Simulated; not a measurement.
# V_B in BP (F-43m), charge −3, part 2 of 2

Aim: the structure, spin and electronic states of V_B in BP (F-43m) with charge −3. The model is a cell of 54 host atoms with 1 B taken out.

Plane-wave PAW DFT, r2SCAN; relaxation and single points of a defect supercell at fixed charge in a uniform background.

So far: Set-up; Geometry, r2SCAN.

## (3) Levels and charges at this geometry

Level of this step: plane-wave PAW DFT, r2SCAN; single point of a charged defect supercell on the structure relaxed with r2SCAN; PAW set soft_1.

This run also reports how far each state near the gap is spread.

File qm3.point/input.yaml:

```yaml
crystal:
  checkpoint: "../qm3.relax.run"
  host: checkpoint
total_charge: -3
basis:
  ecutwfc: 500
  xc_grid: 2
hamiltonian:
  xc: r2scan
  pseudopotentials: { kind: paw, paw: { folder: soft_1 } }
kpoints:
  mp_grid: { grid: [2, 2, 2], shift: [0.5, 0.5, 0.5] }
scf:
  occupations: { method: fixed }
  max_iter: 100
output:
  forces: true
  eigenvalues: true
  charged_corrections:
    epsilon: 9.31
    static_epsilon: 9.42
    defect_position: [0.666667, 0.333333, 0.666667]
  eigenstates: { localisation: true }
  populations: true
checkpoint:
  read: "../qm3.relax.run"
  write: "../qm3.point.run"
  compress: false
  write_wavefunctions: false
  write_every: 100000
```

Launch:

```console
> dft run input.yaml --threads 4 --pin off --max-ram 7536MiB --backend cpu --events-out ev --progress --plain --runs-dir out
```

Numbers of over 12 decimals in the logs are rounded to 6 here.

Output:

```text
[...]
crystal.checkpoint: the structure is that of <dir>, a `relax` run, at its step 5: its result, under r2scan at a charge of -3 e; 53 atoms read, 0 with a starting moment; crystal.structure_sha256 for this input is
[...]
Crystal: 53 atoms, lattice volume = 658.912 Å³
Basis set: ecut = 500 eV, 16625 PW (Γ), exchange–correlation on 144×144×144 points (8 copies of the dense FFT grid, shifted against one another)
Bands: 161, of which v1, the nominal top of the filled ones, is band 108 counted from 1 (107 counted from 0)
Symmetry: 1 space group operations
[...]
k-points: 4 of 8 (time reversal used)
[...]
SCF iter   1: F=—  HF=-24561.580306 eV  |F-HF|=—  |Δ(HF+E_count)|=         —  Δρ=1.93e-6  dr2=2.34e-8  dr2_τ=4.15e-10  ethr=3.43e-11  ⟨swp⟩=3.0  Hψ=1521  notcnv=0
[...]
SCF iter   2: F=-24561.580306 eV  HF=-24561.580306 eV  |F-HF|=7.26e-9  |Δ(HF+E_count)|=   1.08e-8  Δρ=1.25e-6  dr2=9.64e-9  dr2_τ=1.46e-10  ethr=1.08e-11  ⟨swp⟩=4.0  Hψ=1253  notcnv=0
SCF 1 converged in 2 iterations: F = -24561.580306 eV  dr2 = 9.64e-9
[...]
SCF converged after 2 iterations
Free energy (F): -24561.580306 eV
[...]
Internal energy: -24561.580306 eV  (E = F + TS)
E sigma→0 (E₀):  -24561.580306 eV
Fermi energy:    9.534083 eV
[...]
--- Forces (eV/Å), atoms counted from 1 ---
  atom   1  B     -0.00091145     0.00014151    -0.00209968
  atom   2  P      0.00049572    -0.00047373     0.00178816
  [... 2 atoms left out ...]
  atom   5  B      0.00072168    -0.00168916    -0.00946617
  [... 5 atoms left out ...]
  atom  11  B      0.00588181     0.00000398     0.00098675
  [... 10 atoms left out ...]
  atom  22  P     -0.00037471     0.00318921     0.00236738
  [... 1 atom left out ...]
  atom  24  P     -0.00192989     0.00304425     0.00143417
  [... 3 atoms left out ...]
  atom  28  P      0.00419506     0.00144955    -0.00154919
  atom  29  B      0.01020703    -0.00451580    -0.00464835
  [... 7 atoms left out ...]
  atom  37  B     -0.00300399    -0.00527384     0.00507902
  [... 2 atoms left out ...]
  atom  40  P      0.00371639    -0.00017841    -0.00225879
  atom  41  B     -0.00330226     0.01252589    -0.00089797
  [... 3 atoms left out ...]
  atom  45  B     -0.00129876     0.00064280     0.01124489
  [... 8 atoms left out ...]
  max |Σ_I F_I| component: 1.49e-3 eV/Å
--- Charged-cell corrections in eV (Makov–Payne, q = -3.000 e, ε = 9.310 of the electrons, 9.420 with the ions) ---
[...]
E_corr1          = +2.310176  (monopole, q²α_M/2εL)
  F Makov-Payne    = n/a  (the rows are of the electrons' constant alone; dft place-levels tells what screens the charge)
[...]
--- Band table (eV) ---
[...]
[... further k-points left out ...]
--- Löwdin populations: 53 sites ---
  site symbol       q [e]
     0      B      3.6255
     1      P      4.3663
  [... 2 atoms left out ...]
     4      B      3.6309
  [... 5 atoms left out ...]
    10      B      3.6313
  [... 10 atoms left out ...]
    21      P      4.7637
  [... 1 atom left out ...]
    23      P      4.7659
  [... 3 atoms left out ...]
    27      P      4.7657
    28      B      3.6319
  [... 7 atoms left out ...]
    36      B      3.6307
  [... 2 atoms left out ...]
    39      P      4.7656
    40      B      3.6318
  [... 3 atoms left out ...]
    44      B      3.6318
  [... 8 atoms left out ...]
  spilling = 0.008538 (of n_electrons = 216.000000)
```

Wall time 24 s (4 threads of Arm Neoverse V1, shared host); peak memory 2.6 GiB.

From eigenstates.tsv, first k-point; energies on the run's zero. The participation number counts the atoms that a state is spread over, of 53; bands count from 0.

| spin | band | energy (eV) | occupation | participation | largest share on | share |
| --- | --- | --- | --- | --- | --- | --- |
| both | 102 | 7.227 | 2.00 | 48.2 | P47 | 0.03 |
| both | 103 | 7.885 | 2.00 | 45.9 | P24 | 0.03 |
| both | 104 | 7.886 | 2.00 | 45.9 | P40 | 0.04 |
| both | 105 | 8.979 | 2.00 | 6.4 | P22 | 0.37 |
| both | 106 | 9.534 | 2.00 | 8.3 | P40 | 0.26 |
| both | 107 | 9.534 | 2.00 | 8.3 | P28 | 0.30 |
| both | 108 | 10.293 | 0.00 | 50.4 | P24 | 0.03 |
| both | 109 | 10.293 | 0.00 | 50.4 | P28 | 0.03 |
| both | 110 | 10.310 | 0.00 | 48.8 | P14 | 0.03 |
| both | 111 | 10.543 | 0.00 | 46.0 | P6 | 0.03 |
| both | 112 | 10.543 | 0.00 | 46.0 | P10 | 0.03 |

Under r2SCAN at the first k-point of a 2×2×2 shifted mesh, the highest filled state is spread over 8 of 53 atoms, and the lowest empty one, 0.76 eV above it, is spread over 50 of 53 atoms.

Valence electrons by atom (Löwdin), nearest atoms first, with the excess over far atoms of the same element, which can also hold differences between inequivalent host sites (the log counts sites from 0):

| atom | distance from the centre (Å) | electrons | excess |
| --- | --- | --- | --- |
| P22 | 1.92 | 4.764 | 0.388 |
| P40 | 1.94 | 4.766 | 0.390 |
| P24 | 1.94 | 4.766 | 0.390 |
| P28 | 1.95 | 4.766 | 0.390 |
| B41 | 3.24 | 3.632 | 0.004 |
| B45 | 3.24 | 3.632 | 0.004 |
| B29 | 3.24 | 3.632 | 0.004 |
| B5 | 3.24 | 3.631 | 0.003 |

From the caveats of place-levels on the r2SCAN run of this state at a 2×2×2 shifted mesh, each cut to its opening words:

- charge −3: it parts from the run at its places by a charge that spreads by about 1.4 Å along one vector (1.4 Å or more is wide), by its potential at epsilon 9.31, taken [...]
- charge −3: a band-filling correction moves a carrier to the host's band edge, which changes its energy by -0.582 eV
- charge −3: its alignment with the host at atomic sites is doubtful: the mean over the far sites moves by +0.2836 eV from their farther parts to their nearer, more than [...]

## (4) Results

```yaml
charge: −3
total_moment: none, the run has no spin polarisation
energy_gained_in_the_first_finished_relaxation_of_this_state_as_set_up: 1.56 eV, from the randomly displaced start
largest_displacement_from_the_ideal_sites: 0.07 Å
atoms_nearest_to_the_centre: P 1.92, P 1.94, P 1.94, P 1.95, B 3.24, B 3.24, B 3.24, B 3.24, B 3.24, B 3.24, B 3.24, B 3.25, B 3.25, B 3.25 Å
highest_filled_state_at_the_first_k_point: spread over 8 of 53 atoms
lowest_empty_state_at_the_first_k_point: 0.76 eV above it, spread over 50 of 53 atoms
```

**Reading.** At charge −3 the cell relaxes by 1.56 eV from its start (a figure that depends in part on that start) in its first finished relaxation; after the last one (r2SCAN) atoms stand up to 0.07 Å from the ideal sites; at the first k-point the highest filled state is spread over 8 of 53 atoms and the lowest empty one lies 0.76 eV above it. place-levels (r2SCAN) holds charge −3 at 0 μB (lowest) and 2 μB (0.69 eV over the lowest), and puts (−2/−3) at 1.50 eV (with band filling) (no change of the lowest state) above the valence top, with a gap of 1.47 eV. The energy fell by 1.557 eV from the randomly displaced start; against the sites as typed, P22 ends farthest off, by 0.07 Å, once the mean shift is taken out. Against a neutral run at the same places, place-levels reads the difference in charge as wide (1.43 Å where it is widest against the cell, wide from 1.38 Å); the carrier so read can be that of either run. Under r2SCAN at a 2×2×2 shifted mesh, the place-levels run that reads this state adds a band-filling term of -0.58 eV, which it does where it finds carriers beyond a band edge of the host. Keep in mind: r2SCAN makes the gap too small and tends to spread out bound carriers.

[Logs are printed without paths, hosts, clocks, repeated set-up lines and the standing remarks that a program may print on its own settings, such as how far it seeks lower states.]

[Hosts, paths, dates, database ids (printed as entryN), source tags and the programs' standing remarks are cut or masked in the printed files.]

[A defect's name tells the site on which it was built; relaxed atoms can leave that site.]

[For some hosts the program warned that the k-mesh of the response run may be too coarse for force constants and the static dielectric constant; such warnings are not shown here.]
